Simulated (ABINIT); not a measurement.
# Cs2SnBr6 (Fm-3m): one start, several treatments of the self-energy, part 2 of 3

How much does the gap of Cs2SnBr6 (Fm-3m) depend on the approximation to the self-energy?

ABINIT 10.8.3; LDA and many-body steps on it, plane waves. Known limits of the many-body steps: not at the basis limit; exchange with frozen shells missing; no spin-orbit coupling; coarse k mesh.

So far. Step 5 (G0W0, Hybertsen-Louie plasmon pole): Against G0W0 in ABINIT (2×2×2 mesh, 287 bands, screening to 122.5 eV, Godby-Needs plasmon pole), the gap moves by −0.023 eV. Step 6 (G0W0, von der Linden-Horsch plasmon pole): Against G0W0 in ABINIT (2×2×2 mesh, 287 bands, screening to 122.5 eV, Godby-Needs plasmon pole), the gap moves by +0.105 eV.

### Step 7. G0W0, Engel-Farid plasmon pole

Level of this step: G0W0 on LDA, plane waves, norm-conserving pseudopotentials (ABINIT).

Input file run.abi:

```
acell 3*1.0 Angstrom
rprim 
  0.000000000000 5.493141607300 5.493141607300
  5.493141607300 0.000000000000 5.493141607300
  5.493141607300 5.493141607300 0.000000000000
ntypat 3
znucl 55 50 35
natom 9
typat 1 1 2 3 3 3 3 3 3
xred 
  0.750000000000 0.750000000000 0.750000000000
  0.250000000000 0.250000000000 0.250000000000
  0.000000000000 0.000000000000 0.000000000000
  0.239351610000 0.239351610000 0.760648390000
  0.760648390000 0.760648390000 0.239351610000
  0.760648390000 0.239351610000 0.239351610000
  0.239351610000 0.760648390000 0.239351610000
  0.239351610000 0.760648390000 0.760648390000
  0.760648390000 0.239351610000 0.760648390000
pp_dirpath "pseudos"
pseudos "Cs.upf, Sn.upf, Br.upf"
ecut 32
ngkpt 2 2 2
nshiftk 1
shiftk 0 0 0
kptopt 1
chksymbreak 0
istwfk *1
occopt 1
irdwfk 1
optdriver 4
nband 287
gwcalctyp 0
ecutsigx 32
symsigma 1
nkptgw 1
kptgw 
  0.0000000000 0.0000000000 0.0000000000
bdgw 
  35 39
ecuteps 4.5
irdscr 1
ppmodel 4
indata_prefix "in"
outdata_prefix "out"
tmpdata_prefix "tmp"
```

Command:

```console
OMP_NUM_THREADS=1 mpirun -n 8 abinit run.abi > log
```

Output:

```text
.Version 10.8.3 of ABINIT. v10.8.2 released Aug 2026.

 Symmetries : space group Fm -3 m (#225); Bravais cF (face-center cubic)
[... echo of the input left out ...]
== DATASET  1 ==================================================================
-   mpi_nproc: 8, omp_nthreads: 1 (-1 if OMP is not activated)

--- !DatasetInfo
iteration_state: {dtset: 1, }
dimensions: {natom: 9, nkpt: 3, mband: 287, nsppol: 1, nspinor: 1, nspden: 1, mpw: 19342, }
cutoff_energies: {ecut:  32.0, pawecutdg:  -1.0, }
[...]
37   0.605 -12.957 -16.421   2.350   0.800  -0.250 -13.849  -0.892  -0.287
       38   1.827 -11.829  -8.579  -2.034   0.824  -0.213 -10.827   1.002   2.829
       39   5.288  -7.462  -3.155  -3.121   0.854  -0.171  -6.449   1.013   6.300

== END DATASET(S) ==============================================================
================================================================================

 -outvars: echo values of variables after computation  --------
           etotal      0.0000000000E+00
            nband         287
             nkpt           3
          spgroup         225
 [... the other variables as echoed above ...]

 Calculation completed.
```

Run time: 23 s. Hardware: 8 MPI ranks of AMD EPYC 9R45, shared host; peak memory 4.5 GiB.

Numbers from this step:

- G0W0 gap on the points computed: 3.116 eV
- starting gap on the mesh: 1.223 eV
- k of the valence top: 0, 0, 0
- k of the conduction bottom: 0, 0, 0
- least direct G0W0 gap on the computed points: 3.116 eV

Against G0W0 in ABINIT (2×2×2 mesh, 287 bands, screening to 122.5 eV, Godby-Needs plasmon pole), the gap moves by +0.003 eV.

### Step 8. One-shot SEX

This step: one-shot SEX on LDA, plane waves, norm-conserving pseudopotentials.

run.abi, as its differences from that of step 7:

```diff
@@ -32,3 +32,3 @@
 nband 287
-gwcalctyp 0
+gwcalctyp 6
 ecutsigx 32
@@ -42,3 +42,2 @@
 irdscr 1
-ppmodel 4
 indata_prefix "in"
```

Output:

```text
.Version 10.8.3 of ABINIT. v10.8.2 released Aug 2026.

 Symmetries : space group Fm -3 m (#225); Bravais cF (face-center cubic)
[... echo of the input left out ...]
== DATASET  1 ==================================================================
-   mpi_nproc: 8, omp_nthreads: 1 (-1 if OMP is not activated)

--- !DatasetInfo
iteration_state: {dtset: 1, }
dimensions: {natom: 9, nkpt: 3, mband: 287, nsppol: 1, nspinor: 1, nspden: 1, mpw: 19342, }
cutoff_energies: {ecut:  32.0, pawecutdg:  -1.0, }
[...]
37   0.605 -12.957 -16.421   9.240   1.000   0.000  -7.182   5.775   6.380
       38   1.827 -11.829  -8.579   4.450   1.000   0.000  -4.129   7.700   9.528
       39   5.288  -7.462  -3.155   1.367   1.000   0.000  -1.789   5.673  10.961

== END DATASET(S) ==============================================================
================================================================================

 -outvars: echo values of variables after computation  --------
           etotal      0.0000000000E+00
            nband         287
             nkpt           3
          spgroup         225
 [... the other variables as echoed above ...]

 Calculation completed.
```

Run time: 5.6 s. Hardware: 8 MPI ranks; peak memory 1.7 GiB.

Numbers from this step:

- quasiparticle gap on the points computed: 3.148 eV
- starting gap on the mesh: 1.223 eV
- k of the valence top: 0, 0, 0
- k of the conduction bottom: 0, 0, 0
- least direct quasiparticle gap on the computed points: 3.148 eV

Against G0W0 in ABINIT (2×2×2 mesh, 287 bands, screening to 122.5 eV, Godby-Needs plasmon pole), the gap moves by +0.035 eV.

### Step 9. One-shot COHSEX

This step: one-shot COHSEX on LDA, plane waves, norm-conserving pseudopotentials.

run.abi, as its differences from that of step 8:

```diff
@@ -32,3 +32,3 @@
 nband 287
-gwcalctyp 6
+gwcalctyp 7
 ecutsigx 32
```

Output:

```text
.Version 10.8.3 of ABINIT. v10.8.2 released Aug 2026.

 Symmetries : space group Fm -3 m (#225); Bravais cF (face-center cubic)
[... echo of the input left out ...]
== DATASET  1 ==================================================================
-   mpi_nproc: 8, omp_nthreads: 1 (-1 if OMP is not activated)

--- !DatasetInfo
iteration_state: {dtset: 1, }
dimensions: {natom: 9, nkpt: 3, mband: 287, nsppol: 1, nspinor: 1, nspden: 1, mpw: 19342, }
cutoff_energies: {ecut:  32.0, pawecutdg:  -1.0, }
[...]
37   0.605 -12.957 -16.421   0.442   1.000   0.000 -15.979  -3.022  -2.418
       38   1.827 -11.829  -8.579  -3.595   1.000   0.000 -12.174  -0.344   1.483
       39   5.288  -7.462  -3.155  -4.199   1.000   0.000  -7.355   0.107   5.395

== END DATASET(S) ==============================================================
================================================================================

 -outvars: echo values of variables after computation  --------
           etotal      0.0000000000E+00
            nband         287
             nkpt           3
          spgroup         225
 [... the other variables as echoed above ...]

 Calculation completed.
```

Wall time 5.8 s (8 MPI ranks); peak memory 1.8 GiB.

Numbers from this step:

* quasiparticle gap on the points computed: 3.901 eV
* starting gap on the mesh: 1.223 eV
* k of the valence top: 0, 0, 0
* k of the conduction bottom: 0, 0, 0
* least direct quasiparticle gap on the computed points: 3.901 eV

Against G0W0 in ABINIT (2×2×2 mesh, 287 bands, screening to 122.5 eV, Godby-Needs plasmon pole), the gap moves by +0.788 eV.

### Step 10. One-shot Hartree-Fock

This step: one-shot Hartree-Fock on LDA, plane waves, norm-conserving pseudopotentials.

run.abi, as its differences from that of step 9:

```diff
@@ -31,4 +31,4 @@
 optdriver 4
-nband 287
-gwcalctyp 7
+nband 41
+gwcalctyp 5
 ecutsigx 32
@@ -40,4 +40,4 @@
   35 39
-ecuteps 4.5
-irdscr 1
+ixc_sigma 40
+fftgw 31
 indata_prefix "in"
```

Output:

```text
.Version 10.8.3 of ABINIT. v10.8.2 released Aug 2026.

 Symmetries : space group Fm -3 m (#225); Bravais cF (face-center cubic)
[... echo of the input left out ...]
== DATASET  1 ==================================================================
-   mpi_nproc: 8, omp_nthreads: 1 (-1 if OMP is not activated)

--- !DatasetInfo
iteration_state: {dtset: 1, }
dimensions: {natom: 9, nkpt: 3, mband: 41, nsppol: 1, nspinor: 1, nspden: 1, mpw: 19342, }
cutoff_energies: {ecut:  32.0, pawecutdg:  -1.0, }
[...]
37   0.605 -12.957 -16.421   0.000   1.000   0.000 -16.421  -3.464  -2.860
       38   1.827 -11.829  -8.579   0.000   1.000   0.000  -8.579   3.250   5.078
       39   5.288  -7.462  -3.155   0.000   1.000   0.000  -3.155   4.307   9.594

== END DATASET(S) ==============================================================
================================================================================

 -outvars: echo values of variables after computation  --------
           etotal      0.0000000000E+00
            nband          41
             nkpt           3
          spgroup         225
 [... the other variables as echoed above ...]

 Calculation completed.
```

Elapsed: 5.2 s, on 8 MPI ranks; peak memory 1.7 GiB; 40 s of CPU time.

Numbers from this step:

- quasiparticle gap on the points computed: 7.938 eV
- starting gap on the mesh: 1.223 eV
- k of the valence top: 0, 0, 0
- k of the conduction bottom: 0, 0, 0
- least direct quasiparticle gap on the computed points: 7.938 eV

Against G0W0 in ABINIT (2×2×2 mesh, 287 bands, screening to 122.5 eV, Godby-Needs plasmon pole), the gap moves by +4.825 eV.

### Step 11. Screening, 2×2×2 mesh, 287 bands, screening to 122.5 eV

This step: RPA screening on LDA, plane waves, norm-conserving pseudopotentials.

run.abi, as its differences from that of step 10:

```diff
@@ -30,14 +30,14 @@
 irdwfk 1
-optdriver 4
-nband 41
-gwcalctyp 5
-ecutsigx 32
-symsigma 1
-nkptgw 1
-kptgw 
-  0.0000000000 0.0000000000 0.0000000000
-bdgw 
-  35 39
-ixc_sigma 40
-fftgw 31
+optdriver 3
+nband 287
+ecuteps 4.5
+inclvkb 2
+awtr 1
+symchi 1
+gwcalctyp 2
+nfreqre 16
+freqremax 40 eV
+nfreqim 8
+spmeth 1
+nomegasf 120
 indata_prefix "in"
```

Output:

```text
.Version 10.8.3 of ABINIT. v10.8.2 released Aug 2026.

 Symmetries : space group Fm -3 m (#225); Bravais cF (face-center cubic)
[... echo of the input left out ...]
== DATASET  1 ==================================================================
-   mpi_nproc: 8, omp_nthreads: 1 (-1 if OMP is not activated)

--- !DatasetInfo
iteration_state: {dtset: 1, }
dimensions: {natom: 9, nkpt: 3, mband: 287, nsppol: 1, nspinor: 1, nspden: 1, mpw: 19342, }
cutoff_energies: {ecut:  32.0, pawecutdg:  -1.0, }
electrons: {nelect:   7.40000000E+01, charge:   0.00000000E+00, occopt:   1.00000000E+00, tsmear:   1.00000000E-02, }

 SCREENING: Calculation of the susceptibility and dielectric matrices

 Based on a program developped by R.W. Godby, V. Olevano, G. Onida, and L. Reining.
 Incorporated in ABINIT by V. Olevano, G.-M. Rignanese, and M. Torrent.
.Using double precision arithmetic ; gwpc =  8

[... cell and pseudopotentials left out ...]
--------------------------------------------------------------------------------

 ==== K-mesh for the wavefunctions ====
 Number of points in the irreducible wedge :     3
[... list of points left out ...]
 Together with 48 symmetry operations and time-reversal symmetry
 yields     8 points in the full Brillouin Zone.

 ==== Q-mesh for the screening function ====
 Number of points in the irreducible wedge :     3
[... list of points left out ...]
 Together with 48 symmetry operations and time-reversal symmetry
 yields     8 points in the full Brillouin Zone.

 setmesh: FFT mesh size selected  =    54x   54x   54
          total number of points  =       157464

 vcoul_init : cutoff-mode = AUXILIARY_FUNCTION
 q-points for optical limit:   1
     1)      0.000010    0.000020    0.000030

- screening: taking advantage of time-reversal symmetry
- Maximum band index for partially occupied states nbvw = 37
- Remaining bands to be divided among processors   nbcw = 250
- Number of bands treated by each node ~31

 Number of electrons calculated from density =   74.0000; Expected =   74.0000
 average of density, n =  0.033078
 r_s =    1.9325
 omega_plasma =   17.5439 [eV]

 calculating chi0 at frequencies [eV] :
  1    0.000000E+00    0.000000E+00
  2    2.666667E+00    0.000000E+00
  3    5.333333E+00    0.000000E+00
[...]
23    0.000000E+00    4.468134E+01
 24    0.000000E+00    6.291182E+01

--------------------------------------------------------------------------------
  q-point number  1        q = ( 0.000000, 0.000000, 0.000000) [r.l.u.]
--------------------------------------------------------------------------------
[... chi0 elements left out ...]
  [... further frequencies ...]

 No. of calculated frequencies >  15, stop printing
 For q-point:  0.000010 0.000020 0.000030
  dielectric constant =   3.9498
  dielectric constant without local fields =   4.9304

  Average fulfillment of the sum rule on Im[epsilon] for q-point    1 :     76.66  [%]
[... wings left out ...]
  q-point number  2        q = ( 0.500000, 0.000000, 0.000000) [r.l.u.]
--------------------------------------------------------------------------------
[... chi0 elements left out ...]
  [... further frequencies ...]

 No. of calculated frequencies >  15, stop printing
  Average fulfillment of the sum rule on Im[epsilon] for q-point    2 :     81.66  [%]

 [... 1 further q-points ...]
```

The job ended after 2.7 min (8 MPI ranks; peak memory 17 GiB).

Numbers from this step:

| Quantity | Value |
| --- | --- |
| ε∞ with local fields, on this mesh, along the program's q direction | 3.950 |
| the same without local fields | 4.930 |
| plasma frequency | 17.54 eV |
| plane waves in the screening matrix | 965 |

### Step 12. G0W0, contour deformation

This step: G0W0 on LDA, plane waves, norm-conserving pseudopotentials.

run.abi, as its differences from that of step 11:

```diff
@@ -30,14 +30,15 @@
 irdwfk 1
-optdriver 3
+optdriver 4
 nband 287
+gwcalctyp 2
+ecutsigx 32
+symsigma 1
+nkptgw 1
+kptgw 
+  0.0000000000 0.0000000000 0.0000000000
+bdgw 
+  35 39
 ecuteps 4.5
-inclvkb 2
-awtr 1
-symchi 1
-gwcalctyp 2
-nfreqre 16
-freqremax 40 eV
-nfreqim 8
-spmeth 1
-nomegasf 120
+irdscr 1
+gwmem 01
 indata_prefix "in"
```

Output:

```text
.Version 10.8.3 of ABINIT. v10.8.2 released Aug 2026.

 Symmetries : space group Fm -3 m (#225); Bravais cF (face-center cubic)
[... echo of the input left out ...]
== DATASET  1 ==================================================================
-   mpi_nproc: 8, omp_nthreads: 1 (-1 if OMP is not activated)

--- !DatasetInfo
iteration_state: {dtset: 1, }
dimensions: {natom: 9, nkpt: 3, mband: 287, nsppol: 1, nspinor: 1, nspden: 1, mpw: 19342, }
cutoff_energies: {ecut:  32.0, pawecutdg:  -1.0, }
[...]
36   0.605 -12.957 -16.421   2.458   0.767  -0.304 -13.729  -0.772  -0.167
[...]
39   5.288  -7.462  -3.155  -3.033   0.843  -0.187  -6.389   1.073   6.361
       39   0.000   0.000   0.000  -0.001   0.000   0.000  -0.001  -0.001  -0.001

== END DATASET(S) ==============================================================
================================================================================

 -outvars: echo values of variables after computation  --------
           etotal      0.0000000000E+00
            nband         287
             nkpt           3
          spgroup         225
 [... the other variables as echoed above ...]

 Calculation completed.
```

It took 20 s on 8 MPI ranks; peak memory 7 GiB; 2.6 min of CPU time.

Numbers from this step:

| Quantity | Value |
| --- | --- |
| G0W0 gap on the points computed | 3.03 eV |
| starting gap on the mesh | 1.223 eV |
| k of the valence top | 0, 0, 0 |
| k of the conduction bottom | 0, 0, 0 |
| least direct G0W0 gap on the computed points | 3.03 eV |

Against G0W0 in ABINIT (2×2×2 mesh, 287 bands, screening to 122.5 eV, Godby-Needs plasmon pole), the gap moves by −0.083 eV.

### Step 13. Screening, 2×2×2 mesh, 287 bands, screening to 122.5 eV

This step: RPA screening on LDA, plane waves, norm-conserving pseudopotentials.

run.abi, as its differences from that of step 12:

```diff
@@ -30,15 +30,11 @@
 irdwfk 1
-optdriver 4
+optdriver 3
 nband 287
-gwcalctyp 2
-ecutsigx 32
-symsigma 1
-nkptgw 1
-kptgw 
-  0.0000000000 0.0000000000 0.0000000000
-bdgw 
-  35 39
 ecuteps 4.5
-irdscr 1
-gwmem 01
+inclvkb 2
+awtr 1
+symchi 1
+gwcalctyp 1
+nfreqre 0
+nfreqim 16
 indata_prefix "in"
```

Output:

```text
.Version 10.8.3 of ABINIT. v10.8.2 released Aug 2026.

 Symmetries : space group Fm -3 m (#225); Bravais cF (face-center cubic)
[... echo of the input left out ...]
== DATASET  1 ==================================================================
-   mpi_nproc: 8, omp_nthreads: 1 (-1 if OMP is not activated)

--- !DatasetInfo
iteration_state: {dtset: 1, }
dimensions: {natom: 9, nkpt: 3, mband: 287, nsppol: 1, nspinor: 1, nspden: 1, mpw: 19342, }
cutoff_energies: {ecut:  32.0, pawecutdg:  -1.0, }
[...]
No. of calculated frequencies >  15, stop printing
 For q-point:  0.000010 0.000020 0.000030
  dielectric constant =   3.9187
  dielectric constant without local fields =   4.8896

  Average fulfillment of the sum rule on Im[epsilon] for q-point    1 :     76.66  [%]
[... wings left out ...]
  q-point number  2        q = ( 0.500000, 0.000000, 0.000000) [r.l.u.]
--------------------------------------------------------------------------------
[... chi0 elements left out ...]
  [... further frequencies ...]

 No. of calculated frequencies >  15, stop printing
  Average fulfillment of the sum rule on Im[epsilon] for q-point    2 :     81.66  [%]

 [... 1 further q-points ...]
```

It took 4.5 min on 8 MPI ranks; peak memory 10 GiB.

Numbers from this step:

| Property | Result |
| --- | --- |
| ε∞ with local fields, on this mesh, along the program's q direction | 3.919 |
| the same without local fields | 4.890 |
| plasma frequency | 17.54 eV |
| plane waves in the screening matrix | 965 |

(Part 2 of 3 ends here.)

[Paths, hosts, dates, memory and timing lines, banners, echoed tables and standing remarks are left out of the program output.]

[Logs are printed without paths, hosts, clocks, repeated set-up lines and the standing remarks that a program may print on its own settings, such as how far it seeks lower states.]

[Runs of the session that timed out or met a known fault of the program may be left out.]

[Hosts, paths, dates, database ids (printed as entryN), source tags and the programs' standing remarks are cut or masked in the printed files.]

[G0W0 gaps are taken among the corrected bands and points alone; a level outside them can change the order at an edge.]

[Where the unnamed code stands beside ABINIT at settings called matched, ABINIT's density can come from a denser mesh and the files from another edition; pairs whose starting gaps differed by over 0.03 eV were left out, so agreement reads better than it is.]
